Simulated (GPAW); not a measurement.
Consider Mn3ZnC (Pm-3m).

```xyz
5
Lattice="3.8755 0.0000 0.0000 0.0000 3.8755 0.0000 0.0000 0.0000 3.8755" Properties=species:S:1:pos:R:3 pbc="T T T"
Zn    0.0000    0.0000    0.0000
Mn    1.9378    0.0000    1.9378
Mn    1.9378    1.9378    0.0000
Mn    0.0000    1.9378    1.9378
C     1.9378    1.9378    1.9378
```

Absorber: atom 2, with 2 C at 1.94 Å (linear, site symmetry 4/mmm). Method: GPAW, LDA, excited-electron core hole (neutral cell), 20-atom cell with 6.7 Å between holes, 4×4×4 k points, dipole transitions, Gaussian full width 1.16 eV up to 4 eV, rising linearly to 3.5 eV at 25 eV.

**Question.** Where do the maxima of the Mn K edge fall?

Main maxima up to 30 eV above the zero (height): 1.1 eV (0.43), 5.1 eV (0.66), 9.5 eV (1.72), 20.3 eV (1.60) and 28.8 eV (1.09). A K edge sees empty p states. The first eV above the zero hold little dipole weight, as the lowest empty bands are of d character; the main edge, of 4p character, rises through 0.6 near 8 eV above the zero. The total-energy difference is 6518.28 eV. The tabulated edge of the element is 6539 eV. The functional leaves an error in such absolute values: in the free atom LDA prices this hole 15.4 eV below PBE (computed apart), and PBE is itself good to a few eV.

The Mn K spectrum (energy from the lowest empty level; intensity scaled to a mean of 1 over the first 20 eV):

```tsv
E (eV)	intensity
-2.0	0.00
-1.5	0.00
-1.0	0.01
-0.5	0.06
0.0	0.19
0.5	0.35
1.0	0.43
1.5	0.40
2.0	0.37
2.5	0.37
3.0	0.33
3.5	0.34
4.0	0.47
4.5	0.60
5.0	0.66
5.5	0.62
6.0	0.52
6.5	0.44
7.0	0.42
7.5	0.52
8.0	0.79
8.5	1.19
9.0	1.57
9.5	1.72
10.0	1.60
10.5	1.34
11.0	1.13
11.5	1.04
12.0	1.05
12.5	1.12
13.0	1.20
13.5	1.25
14.0	1.27
14.5	1.29
15.0	1.32
15.5	1.35
16.0	1.40
16.5	1.44
17.0	1.49
17.5	1.51
18.0	1.52
18.5	1.52
19.0	1.54
19.5	1.56
20.0	1.59
20.5	1.60
21.0	1.56
21.5	1.50
22.0	1.42
22.5	1.35
23.0	1.29
23.5	1.24
24.0	1.19
24.5	1.15
25.0	1.11
25.5	1.07
26.0	1.05
26.5	1.04
27.0	1.04
27.5	1.06
28.0	1.08
28.5	1.09
29.0	1.09
29.5	1.08
30.0	1.05
30.5	1.02
31.0	0.98
31.5	0.96
32.0	0.95
```

The hole lies in one spin channel, while the script sums the empty states of both and takes the lower zero; where the two channels are split, this blurs and shifts the curve. Quadrupole 1s→3d transitions, which feed the pre-edge, are not in the dipole spectrum. The spins start ferromagnetically in a simple order, which needn't be the measured one; gap and edge can depend on it. The mesh is coarse (0.29 Å⁻¹ between points), so small maxima may be mesh ripples. Lifetime broadening is put in by hand, and intensities beyond about 20 eV depend on it and on the partial waves. The structure is a computed Materials Project entry and may be a hypothetical form.

What the underlying runs cost (GPAW, LDA, spin-polarised, Mn3ZnC, cutoff 430 eV), all on 4 MPI ranks of Intel Xeon Platinum 8559C (Emerald Rapids), shared host:

| run | atoms | k-mesh | spectrum's k-mesh | empty bands | core hole | wall time |
| --- | --- | --- | --- | --- | --- | --- |
| SCF | 5 | 7×7×7 | – | – | – | 46 s |
| core-level spectrum | 20 | 3×3×3 | 4×4×4 | 201 | XCH | 22 min |

[Banner, clock and machine lines of the logs are left out without a mark of their own.]

[Logs are printed without paths, hosts, clocks, repeated set-up lines and the standing remarks that a program may print on its own settings, such as how far it seeks lower states.]

[Hosts, paths, dates, database ids (printed as entryN), source tags and the programs' standing remarks are cut or masked in the printed files.]

[Lists of maxima count a maximum above −3 eV only where it reaches 4 % of the highest in the window and stands out from its surroundings by 2 % of it (1.5 % where it reaches 55 %); shoulders and weaker maxima are passed over, and of the rest the first, up to two pre-edge ones and the few strongest are named.]
